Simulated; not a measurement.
**The substitutional impurity W_Al in Al2O3 (R-3c) at charge −1**

Wanted: the geometry of W_Al at charge −1 in Al2O3 (R-3c), and the states that it brings. We take a cell of 80 host atoms with 1 Al taken out and 1 W put in.

Main program and level: unnamed code; plane-wave PAW DFT, PBEsol; relaxation and single points of a defect supercell at fixed charge in a uniform background.

## 1. The starting structure

The cell holds 80 atoms: 31 Al, 1 W and 48 O. Its edges and angles: a = 10.278 Å, b = 10.278 Å, c = 10.278 Å, α = 55.3°, β = 55.3°, γ = 55.3°. It derives from Al2O3 (space group R-3c). Nearest the centre at fractional (0.426, 0.426, 0.426): W2 at 0.00 Å, O49 at 1.86 Å, O20 at 1.86 Å, O26 at 1.86 Å, O47 at 1.97 Å, O25 at 1.97 Å, O18 at 1.97 Å, Al1 at 2.66 Å. The cell carries charge −1.

Screening for the image-charge correction: ε∞ = (3.29, 3.29, 3.26), ε0 = (9.66, 9.66, 11.75), from a response run on this crystal (DFPT, PBEsol) at that run's own cell.

The cell's shortest repeat is 9.5 Å.

## 2. Relaxation, PBEsol

Each atom starts 0.05 Å or so off its site in a random direction: a symmetric start keeps its symmetry, and would miss off-centre moves and Jahn–Teller distortions. Forces are taken at one point at (¼, ¼, ¼). The cell holds 1 electron more than the neutral one, with a uniform background that keeps it neutral on the whole.

A first try with fixed occupations did not converge (60 cycles in all, 33 s). This run has a Fermi–Dirac width of 0.01 eV.

The input, qm1.relax_smeared/input.yaml:

```yaml
crystal:
  lattice:
    - [4.77330533, 2.75586912, 8.67524507]
    - [-4.77330533, 2.75586912, 8.67524507]
    - [0.0, -5.51173823, 8.67524507]
  atoms:
    - { symbol: Al, position: [0.3239766, 0.3239766, 0.3239766] }
    - { symbol: W, position: [0.4260234, 0.4260234, 0.4260234] }
    - { symbol: Al, position: [0.0739766, 0.0739766, 0.0739766] }
    - { symbol: Al, position: [0.1760234, 0.1760234, 0.1760234] }
    - { symbol: O, position: [0.22208415, 0.02791585, 0.375] }
    - { symbol: O, position: [0.47208415, 0.125, 0.27791585] }
    - { symbol: O, position: [0.02791585, 0.375, 0.22208415] }
    - { symbol: O, position: [0.375, 0.22208415, 0.02791585] }
    - { symbol: O, position: [0.125, 0.27791585, 0.47208415] }
    - { symbol: O, position: [0.27791585, 0.47208415, 0.125] }
    - { symbol: Al, position: [0.3239766, 0.3239766, 0.8239766] }
    - { symbol: Al, position: [0.4260234, 0.4260234, 0.9260234] }
    - { symbol: Al, position: [0.0739766, 0.0739766, 0.5739766] }
    - { symbol: Al, position: [0.1760234, 0.1760234, 0.6760234] }
    - { symbol: O, position: [0.22208415, 0.02791585, 0.875] }
    - { symbol: O, position: [0.47208415, 0.125, 0.77791585] }
    - { symbol: O, position: [0.02791585, 0.375, 0.72208415] }
    - { symbol: O, position: [0.375, 0.22208415, 0.52791585] }
    - { symbol: O, position: [0.125, 0.27791585, 0.97208415] }
    - { symbol: O, position: [0.27791585, 0.47208415, 0.625] }
    - { symbol: Al, position: [0.3239766, 0.8239766, 0.3239766] }
    - { symbol: Al, position: [0.4260234, 0.9260234, 0.4260234] }
    - { symbol: Al, position: [0.0739766, 0.5739766, 0.0739766] }
    - { symbol: Al, position: [0.1760234, 0.6760234, 0.1760234] }
    - { symbol: O, position: [0.22208415, 0.52791585, 0.375] }
    - { symbol: O, position: [0.47208415, 0.625, 0.27791585] }
    - { symbol: O, position: [0.02791585, 0.875, 0.22208415] }
    - { symbol: O, position: [0.375, 0.72208415, 0.02791585] }
    - { symbol: O, position: [0.125, 0.77791585, 0.47208415] }
    - { symbol: O, position: [0.27791585, 0.97208415, 0.125] }
    - { symbol: Al, position: [0.3239766, 0.8239766, 0.8239766] }
    - { symbol: Al, position: [0.4260234, 0.9260234, 0.9260234] }
    - { symbol: Al, position: [0.0739766, 0.5739766, 0.5739766] }
    - { symbol: Al, position: [0.1760234, 0.6760234, 0.6760234] }
    - { symbol: O, position: [0.22208415, 0.52791585, 0.875] }
    - { symbol: O, position: [0.47208415, 0.625, 0.77791585] }
    - { symbol: O, position: [0.02791585, 0.875, 0.72208415] }
    - { symbol: O, position: [0.375, 0.72208415, 0.52791585] }
    - { symbol: O, position: [0.125, 0.77791585, 0.97208415] }
    - { symbol: O, position: [0.27791585, 0.97208415, 0.625] }
    - { symbol: Al, position: [0.8239766, 0.3239766, 0.3239766] }
    - { symbol: Al, position: [0.9260234, 0.4260234, 0.4260234] }
    - { symbol: Al, position: [0.5739766, 0.0739766, 0.0739766] }
    - { symbol: Al, position: [0.6760234, 0.1760234, 0.1760234] }
    - { symbol: O, position: [0.72208415, 0.02791585, 0.375] }
    - { symbol: O, position: [0.97208415, 0.125, 0.27791585] }
    - { symbol: O, position: [0.52791585, 0.375, 0.22208415] }
    - { symbol: O, position: [0.875, 0.22208415, 0.02791585] }
    - { symbol: O, position: [0.625, 0.27791585, 0.47208415] }
    - { symbol: O, position: [0.77791585, 0.47208415, 0.125] }
    - { symbol: Al, position: [0.8239766, 0.3239766, 0.8239766] }
    - { symbol: Al, position: [0.9260234, 0.4260234, 0.9260234] }
    - { symbol: Al, position: [0.5739766, 0.0739766, 0.5739766] }
    - { symbol: Al, position: [0.6760234, 0.1760234, 0.6760234] }
    - { symbol: O, position: [0.72208415, 0.02791585, 0.875] }
    - { symbol: O, position: [0.97208415, 0.125, 0.77791585] }
    - { symbol: O, position: [0.52791585, 0.375, 0.72208415] }
    - { symbol: O, position: [0.875, 0.22208415, 0.52791585] }
    - { symbol: O, position: [0.625, 0.27791585, 0.97208415] }
    - { symbol: O, position: [0.77791585, 0.47208415, 0.625] }
    - { symbol: Al, position: [0.8239766, 0.8239766, 0.3239766] }
    - { symbol: Al, position: [0.9260234, 0.9260234, 0.4260234] }
    - { symbol: Al, position: [0.5739766, 0.5739766, 0.0739766] }
    - { symbol: Al, position: [0.6760234, 0.6760234, 0.1760234] }
    - { symbol: O, position: [0.72208415, 0.52791585, 0.375] }
    - { symbol: O, position: [0.97208415, 0.625, 0.27791585] }
    - { symbol: O, position: [0.52791585, 0.875, 0.22208415] }
    - { symbol: O, position: [0.875, 0.72208415, 0.02791585] }
    - { symbol: O, position: [0.625, 0.77791585, 0.47208415] }
    - { symbol: O, position: [0.77791585, 0.97208415, 0.125] }
    - { symbol: Al, position: [0.8239766, 0.8239766, 0.8239766] }
    - { symbol: Al, position: [0.9260234, 0.9260234, 0.9260234] }
    - { symbol: Al, position: [0.5739766, 0.5739766, 0.5739766] }
    - { symbol: Al, position: [0.6760234, 0.6760234, 0.6760234] }
    - { symbol: O, position: [0.72208415, 0.52791585, 0.875] }
    - { symbol: O, position: [0.97208415, 0.625, 0.77791585] }
    - { symbol: O, position: [0.52791585, 0.875, 0.72208415] }
    - { symbol: O, position: [0.875, 0.72208415, 0.52791585] }
    - { symbol: O, position: [0.625, 0.77791585, 0.97208415] }
    - { symbol: O, position: [0.77791585, 0.97208415, 0.625] }
  host:
    repeats: [2, 2, 2]
    atoms:
      - { symbol: Al, position: [0.6479532, 0.6479532, 0.6479532] }
      - { symbol: Al, position: [0.8520468, 0.8520468, 0.8520468] }
      # ... 8 more atoms of the perfect host
total_charge: -1
basis:
  ecutwfc: 420
  xc_grid: 2
hamiltonian:
  xc: pbesol
  pseudopotentials: { kind: paw, paw: { folder: soft_1 }, xc_functional: pbe }
kpoints:
  mp_grid: { grid: [1, 1, 1], shift: [0.25, 0.25, 0.25] }
scf:
  occupations: { method: fermi_dirac, width: 0.01 }
  max_iter: 60
output:
  forces: true
  charged_corrections:
    epsilon: [3.29, 3.29, 3.26]
    static_epsilon: [9.66, 9.66, 11.75]
    defect_position: [0.426023, 0.426023, 0.426023]
relax:
  f_tol: 0.02
  max_steps: 80
  random_displacement: { amplitude: 0.05, seed: 4981 }
checkpoint:
  write: "../qm1.relax_smeared.run"
  compress: false
  write_wavefunctions: true
  write_every: 100000
```

Command:

```bash
$ dft run input.yaml --threads 4 --pin off --max-ram 15073MiB --backend cpu --events-out ev --progress --plain --runs-dir out
```

Numbers of over 12 decimals in the logs are rounded to 6 here.

Log:

```text
[... repeated set-up lines and file paths are left out, and long positions are rounded to six places ...]
Engine: dft, aarch64-unknown-linux-gnu
Pseudopotentials: kind: paw
Pseudopotential: Al, paw, valence charge 3, recommended cutoff 420 eV (normal), soft_1/Al.paw
Pseudopotential: W, paw, valence charge 14, recommended cutoff 420 eV (normal), soft_1/W.paw
Pseudopotential: O, paw, valence charge 6, recommended cutoff 420 eV (normal), soft_1/O.paw
Functional definition: PBEsol
  exchange = pbesol_x
  correlation = pbesol_c
Crystal: 80 atoms, lattice volume = 684.717 Å³
Basis set: ecut = 420 eV, 13355 PW (Γ), exchange–correlation on 144×144×144 points (8 copies of the dense FFT grid, shifted against one another)
Bands: 278, of which v1, the nominal top of the filled ones, is band 198 counted from 1 (197 counted from 0)
Symmetry: 1 space group operations
k-points: 1
Non-local potential: Al, projectors of the file, l = 0: 2, l = 1: 2, l = 2: 1
Non-local potential: W, projectors of the file, l = 0: 3, l = 1: 2, l = 2: 2, l = 3: 1
Non-local potential: O, projectors of the file, l = 0: 2, l = 1: 2, l = 2: 1
PAW form: soft (Blöchl's): semilocal exchange-correlation on the pseudo side does not see the compensation charge
PAW frozen core: Al, regenerated for the run's functional, and the local potential with it (the file was generated under x = pbe(κ = 0.804, μ = 0.219515), c = pbe(β = 0.066725))
PAW frozen core: W, regenerated for the run's functional, and the local potential with it (the file was generated under x = pbe(κ = 0.804, μ = 0.219515), c = pbe(β = 0.066725))
PAW frozen core: O, regenerated for the run's functional, and the local potential with it (the file was generated under x = pbe(κ = 0.804, μ = 0.219515), c = pbe(β = 0.066725))
PAW one-centre angular grid: Al, 110 points (default); XC on 64 Gauss nodes
PAW one-centre angular grid: W, 590 points (default); XC on 64 Gauss nodes
PAW one-centre angular grid: O, 110 points (default); XC on 64 Gauss nodes
Initial density: superposition of atomic densities (chi_scale 0.1, normalization cell, long waves kept (reshape's long-wave potential 0.12 eV rms))
Initial wavefunctions: pseudopotential atomic-orbital guess
Functional: x = pbesol(κ = 0.804, μ = 0.123457), c = pbesol(β = 0.046)
SCF iter   1: F=—  HF=-53564.007549 eV  |F-HF|=—  |Δ(HF+E_count)|=         —  Δρ=1.14e-1  dr2=9.15e1  ethr=3.10e-3  ⟨swp⟩=6.0  Hψ=1171  notcnv=0  defer=61
preconditioner: auto → Resta (q_TF=auto, 2.490 Å⁻¹)  ε∞=3.4  [insulator: Δε(μ)=0.147 eV  Ē_g=17.926 eV  σ=0.010 eV  W_gap=1.00  n_scr=174 (ndim 8)  ℏωp=28.0 eV  f_vac=0.000  D(μ)=0.25/eV (n_scr^D=0)  ε∞_Penn≈3.4]
SCF iter   2: F=—  HF=-53540.223203 eV  |F-HF|=—  |Δ(HF+E_count)|=    2.38e1  Δρ=4.51e-2  dr2=7.86e0  ethr=3.10e-3  ⟨swp⟩=3.0  Hψ=531  notcnv=0  defer=73
SCF iter   3: F=—  HF=-53539.230467 eV  |F-HF|=—  |Δ(HF+E_count)|=   9.93e-1  Δρ=3.25e-2  dr2=8.98e0  ethr=1.99e-3  ⟨swp⟩=2.0  Hψ=524  notcnv=0  defer=73
SCF iter   4: F=—  HF=-53538.675990 eV  |F-HF|=—  |Δ(HF+E_count)|=   5.54e-1  Δρ=1.87e-2  dr2=2.13e0  ethr=1.99e-3  ⟨swp⟩=2.0  Hψ=213  notcnv=0  defer=73
SCF iter   5: F=—  HF=-53538.767366 eV  |F-HF|=—  |Δ(HF+E_count)|=   9.14e-2  Δρ=2.36e-2  dr2=2.62e0  ethr=5.38e-4  ⟨swp⟩=2.0  Hψ=522  notcnv=0  defer=73
SCF iter   6: F=—  HF=-53538.481836 eV  |F-HF|=—  |Δ(HF+E_count)|=   2.86e-1  Δρ=1.33e-2  dr2=8.16e-1  ethr=5.38e-4  ⟨swp⟩=2.0  Hψ=208  notcnv=0  defer=73
SCF iter   7: F=—  HF=-53538.474794 eV  |F-HF|=—  |Δ(HF+E_count)|=   7.04e-3  Δρ=9.77e-3  dr2=7.35e-1  ethr=2.06e-4  ⟨swp⟩=2.0  Hψ=209  notcnv=0  defer=73
SCF iter   8: F=—  HF=-53538.470489 eV  |F-HF|=—  |Δ(HF+E_count)|=   4.31e-3  Δρ=1.02e-2  dr2=3.55e-1  ethr=1.86e-4  ⟨swp⟩=1.0  Hψ=205  notcnv=0  defer=73
SCF iter   9: F=—  HF=-53538.457458 eV  |F-HF|=—  |Δ(HF+E_count)|=   1.30e-2  Δρ=8.37e-3  dr2=3.77e-1  ethr=8.98e-5  ⟨swp⟩=2.0  Hψ=322  notcnv=0  defer=73
SCF iter  10: F=—  HF=-53538.448748 eV  |F-HF|=—  |Δ(HF+E_count)|=   8.71e-3  Δρ=5.45e-3  dr2=1.29e-1  ethr=8.98e-5  ⟨swp⟩=1.0  Hψ=205  notcnv=0  defer=73
SCF iter  11: F=—  HF=-53538.447261 eV  |F-HF|=—  |Δ(HF+E_count)|=   1.49e-3  Δρ=4.70e-3  dr2=8.31e-2  ethr=3.27e-5  ⟨swp⟩=1.0  Hψ=205  notcnv=0  defer=73
SCF iter  12: F=—  HF=-53538.445653 eV  |F-HF|=—  |Δ(HF+E_count)|=   1.61e-3  Δρ=2.24e-3  dr2=3.07e-2  ethr=2.10e-5  ⟨swp⟩=1.0  Hψ=205  notcnv=0  defer=73
SCF iter  13: F=—  HF=-53538.450687 eV  |F-HF|=—  |Δ(HF+E_count)|=   5.03e-3  Δρ=5.88e-3  dr2=1.67e-1  ethr=7.74e-6  ⟨swp⟩=4.0  Hψ=216  notcnv=0  defer=73  recentre
SCF iter  14: F=—  HF=-53538.445609 eV  |F-HF|=—  |Δ(HF+E_count)|=   5.08e-3  Δρ=1.50e-3  dr2=9.05e-3  ethr=7.74e-6  ⟨swp⟩=2.0  Hψ=209  notcnv=0  defer=73
SCF iter  15: F=—  HF=-53538.446155 eV  |F-HF|=—  |Δ(HF+E_count)|=   5.46e-4  Δρ=1.47e-3  dr2=9.48e-3  ethr=2.28e-6  ⟨swp⟩=2.0  Hψ=279  notcnv=0  defer=73
SCF iter  16: F=—  HF=-53538.445844 eV  |F-HF|=—  |Δ(HF+E_count)|=   3.11e-4  Δρ=2.86e-4  dr2=3.84e-4  ethr=2.28e-6  ⟨swp⟩=1.0  Hψ=205  notcnv=0  defer=73
SCF iter  17: F=—  HF=-53538.445834 eV  |F-HF|=—  |Δ(HF+E_count)|=   9.09e-6  Δρ=2.42e-4  dr2=2.10e-4  ethr=9.71e-8  ⟨swp⟩=2.0  Hψ=206  notcnv=0  defer=73
[...]
relax step   4: F+E_penalty+E_count = -53542.77367338 eV  Δ(F+E_penalty+E_count) = -2.807e-1 eV  max|allowed force component| = 1.712e-1 eV/Å  Δτ_max = 0.0300 Å  (15 SCF iters, dr2 threshold 1.00e-4 eV, accepted)
relax step   5: F+E_penalty+E_count = -53542.78885663 eV  Δ(F+E_penalty+E_count) = -1.518e-2 eV  max|allowed force component| = 1.218e-1 eV/Å  Δτ_max = 0.0166 Å  (15 SCF iters, dr2 threshold 1.83e-6 eV, accepted)
relax step   6: F+E_penalty+E_count = -53542.79054452 eV  Δ(F+E_penalty+E_count) = -1.688e-3 eV  max|allowed force component| = 4.109e-2 eV/Å  Δτ_max = 0.0081 Å  (14 SCF iters, dr2 threshold 9.28e-7 eV, accepted)
relax step   7: F+E_penalty+E_count = -53542.79262796 eV  Δ(F+E_penalty+E_count) = -2.083e-3 eV  max|allowed force component| = 5.379e-2 eV/Å  Δτ_max = 0.0124 Å  (16 SCF iters, accepted)
relax step   8: F+E_penalty+E_count = -53542.79701329 eV  Δ(F+E_penalty+E_count) = -4.385e-3 eV  max|allowed force component| = 9.458e-2 eV/Å  Δτ_max = 0.0264 Å  (22 SCF iters, accepted)
relax step   9: F+E_penalty+E_count = -53542.32949025 eV  Δ(F+E_penalty+E_count) = +4.675e-1 eV  max|allowed force component| = 3.680e0 eV/Å  Δτ_max = 0.1950 Å  (13 SCF iters, dr2 threshold 8.95e-6 eV, rejected (line search))
relax step  10: F+E_penalty+E_count = -53542.79997435 eV  Δ(F+E_penalty+E_count) = -2.961e-3 eV  max|allowed force component| = 4.929e-2 eV/Å  Δτ_max = 0.0099 Å  (28 SCF iters, accepted)
relax step  11: F+E_penalty+E_count = -53542.81376065 eV  Δ(F+E_penalty+E_count) = -1.379e-2 eV  max|allowed force component| = 4.294e-1 eV/Å  Δτ_max = 0.1000 Å  (16 SCF iters, dr2 threshold 6.60e-7 eV, accepted)
relax step  12: F+E_penalty+E_count = -53542.82013741 eV  Δ(F+E_penalty+E_count) = -6.377e-3 eV  max|allowed force component| = 1.338e-1 eV/Å  Δτ_max = 0.0256 Å  (8 SCF iters, dr2 threshold 5.01e-5 eV, accepted)
relax step  13: F+E_penalty+E_count = -53542.82356221 eV  Δ(F+E_penalty+E_count) = -3.425e-3 eV  max|allowed force component| = 2.527e-2 eV/Å  Δτ_max = 0.0094 Å  (11 SCF iters, dr2 threshold 1.74e-6 eV, accepted)
[...]
relax step  14: F+E_penalty+E_count = -53542.82397039 eV  Δ(F+E_penalty+E_count) = -4.082e-4 eV  max|allowed force component| = 1.530e-2 eV/Å  Δτ_max = 0.0123 Å  (13 SCF iters, accepted)
NSCF: frozen V_eff on 1 k-points
the band table was solved once a step of the walk had ended and its energy, with any forces and stress, was formed, with the checks that follow a solve (1266 applications of the Hamiltonian). They found nothing against the state; [...]
SCF converged after 13 iterations
Free energy (F): -53542.823970 eV
Harris-Foulkes:  -53542.823970 eV  (|F-HF|=2.80e-8)
Internal energy: -53542.796308 eV  (E = F + TS)
E sigma→0 (E₀):  -53542.810139 eV
Entropy (-TS):   -0.027663 eV (-0.346 meV/atom)
Fermi energy:    13.007075 eV
--- Per-component energies (eV) ---
  E_band       = 339.794345
  E_kinetic    = 9526.221862
  E_local      = -16764.531518  (includes V_loc(G=0)·N_el)
  E_nonlocal   = 2805.257712
  E_hartree    = 6398.442155
  E_xc         = -4919.934831
  E_vxc        = -5630.838970  (∫ρ·V_xc dr)
  E_paw        = -30179.604214  (= ΣΔE_a)
  E_vpaw       = -2393.238264  (= ΣTr[D̂ρ^β])
  E_aug_tail   = 0.038216  (compensation charges beyond the density's cutoff)
  E_ewald      = -20411.194677
  E_core_change = 2.508989  (= ΣΔE_core)
  E_smearing   = -0.027663  (= −TS)
  E_closure    = 0.000000  (closes the sum)
  E_deformation_potential = -18.899286  (in the stress; not in F)
  Σ components = -53542.823970   (vs F -53542.823970, Δ=0.00e0)
--- Forces (eV/Å), atoms counted from 1 ---
  atom   1  Al    -0.00001428    -0.00163946     0.01530186
  atom   2  W     -0.00066430    -0.00124635    -0.00653690
  [... 15 atoms left out ...]
  atom  18  O     -0.00286441     0.00492554    -0.00612562
  [... 1 atom left out ...]
  atom  20  O      0.00001399    -0.00287830     0.00979267
  [... 4 atoms left out ...]
  atom  25  O      0.00457775     0.00066260    -0.00427069
  atom  26  O     -0.00177214     0.00139470     0.00856947
  [... 20 atoms left out ...]
  atom  47  O     -0.00153086    -0.00429161    -0.00445073
  [... 1 atom left out ...]
  atom  49  O      0.00205972     0.00332568     0.01063625
  [... 3 atoms left out ...]
  atom  53  Al     0.00183707     0.00302989     0.00505430
  [... 9 atoms left out ...]
  atom  63  Al    -0.00252297    -0.00014580     0.00410002
  [... 17 atoms left out ...]
  max |Σ_I F_I| component: 1.16e-5 eV/Å
--- Charged-cell corrections in eV (Makov–Payne, q = -1.000 e, ε = [9.660, 9.660, 11.750]) ---
  F (periodic)     = -53542.823970  (uncorrected; the corrections below are reported, never added to it)
  E_corr1          = +0.228800  (monopole, q²α_M/2ε̄L, of the cell on which ε is isotropic)
  F Makov-Payne    = -53542.595171  (F + E_corr1; no measured alignment; for a localised charge, not one spread in a band: unchecked)
  no potential alignment in this run, which stands beside a crystal: run the host's input off dft write-host-input, and read the two finished runs by dft place-levels (neither reads a slab, a wire or a sheet, whose cell leaves a vacuum)
--- Band table (eV) ---
  k-point 0: bands = ["-61.1532", "-25.8020", "-25.8018", "-25.3108", [... 270 left out ...] "20.8060", "20.8821", "20.8842", "20.9547"]
--- Relaxed structure (14 steps of the walk, 13 accepted, 0 SCFs on fresh bases) ---
  F+E_penalty+E_count = -53542.82397039 eV   max|allowed force component| = 1.530e-2 eV/Å
  atoms:
    - { symbol: Al, position: [0.324786, 0.324477, 0.323612] }
    - { symbol: W, position: [0.419545, 0.419199, 0.418385] }
    [... 15 atoms left out ...]
    - { symbol: O, position: [0.376873, 0.189982, 0.553108] }
    [... 1 atom left out ...]
    - { symbol: O, position: [0.261650, 0.475007, 0.640694] }
    [... 4 atoms left out ...]
    - { symbol: O, position: [0.190317, 0.553863, 0.375726] }
    - { symbol: O, position: [0.475335, 0.641523, 0.260498] }
    [... 20 atoms left out ...]
    - { symbol: O, position: [0.554175, 0.376567, 0.189144] }
    [... 1 atom left out ...]
    - { symbol: O, position: [0.641830, 0.261292, 0.474223] }
    [... 3 atoms left out ...]
    - { symbol: Al, position: [0.578770, 0.068026, 0.577422] }
    [... 9 atoms left out ...]
    - { symbol: Al, position: [0.578546, 0.578448, 0.067225] }
    [... 17 atoms left out ...]
```

The job ended after 3.3 min (4 threads of Arm Neoverse V1, shared host; peak memory 1.4 GiB).

The steps of the relaxation:

```tsv
step	energy less that of the first step (eV)	largest force component (eV/Å)
1	0.0000	5.8915
2	-3.1650	2.1514
3	-4.0471	0.9560
4	-4.3278	0.1712
5	-4.3430	0.1218
6	-4.3447	0.0411
7	-4.3468	0.0538
8	-4.3512	0.0946
9	-3.8837	3.6804
10	-4.3541	0.0493
11	-4.3679	0.4294
12	-4.3743	0.1338
13	-4.3777	0.0253
14	-4.3781	0.0153
```

Relaxation step 9 was tried and not accepted.

The atoms that moved most (Å, from the sites as typed, ahead of the random displacement, the mean shift of all atoms taken out):

```tsv
atom	dx	dy	dz	length
O18	0.161	-0.228	-0.046	0.282
O47	0.116	0.253	-0.047	0.282
O25	-0.277	-0.025	-0.046	0.282
W2	0.000	0.000	-0.184	0.184
O26	-0.065	0.145	0.018	0.160
O49	0.158	-0.017	0.018	0.160
O20	-0.093	-0.129	0.018	0.160
Al53	0.050	-0.028	0.018	0.060
```

The largest force component ends at 0.0153 eV/Å, within the tolerance of 0.02 eV/Å. The energy fell by 4.38 eV, counted from the randomly displaced start.

Neighbours of W2 at the end:

```tsv
atom	distance (Å)
O49	2.097
O20	2.097
O26	2.097
O18	2.106
O25	2.106
O47	2.106
Al1	2.466
Al63	2.827
Al33	2.827
Al53	2.827
```

(Part 1 of 2 ends here.)

[Logs are printed without paths, hosts, clocks, repeated set-up lines and the standing remarks that a program may print on its own settings, such as how far it seeks lower states.]

[Hosts, paths, dates, database ids (printed as entryN), source tags and the programs' standing remarks are cut or masked in the printed files.]

[A defect's name tells the site on which it was built; relaxed atoms can leave that site.]

[For some hosts the program warned that the k-mesh of the response run may be too coarse for force constants and the static dielectric constant; such warnings are not shown here.]
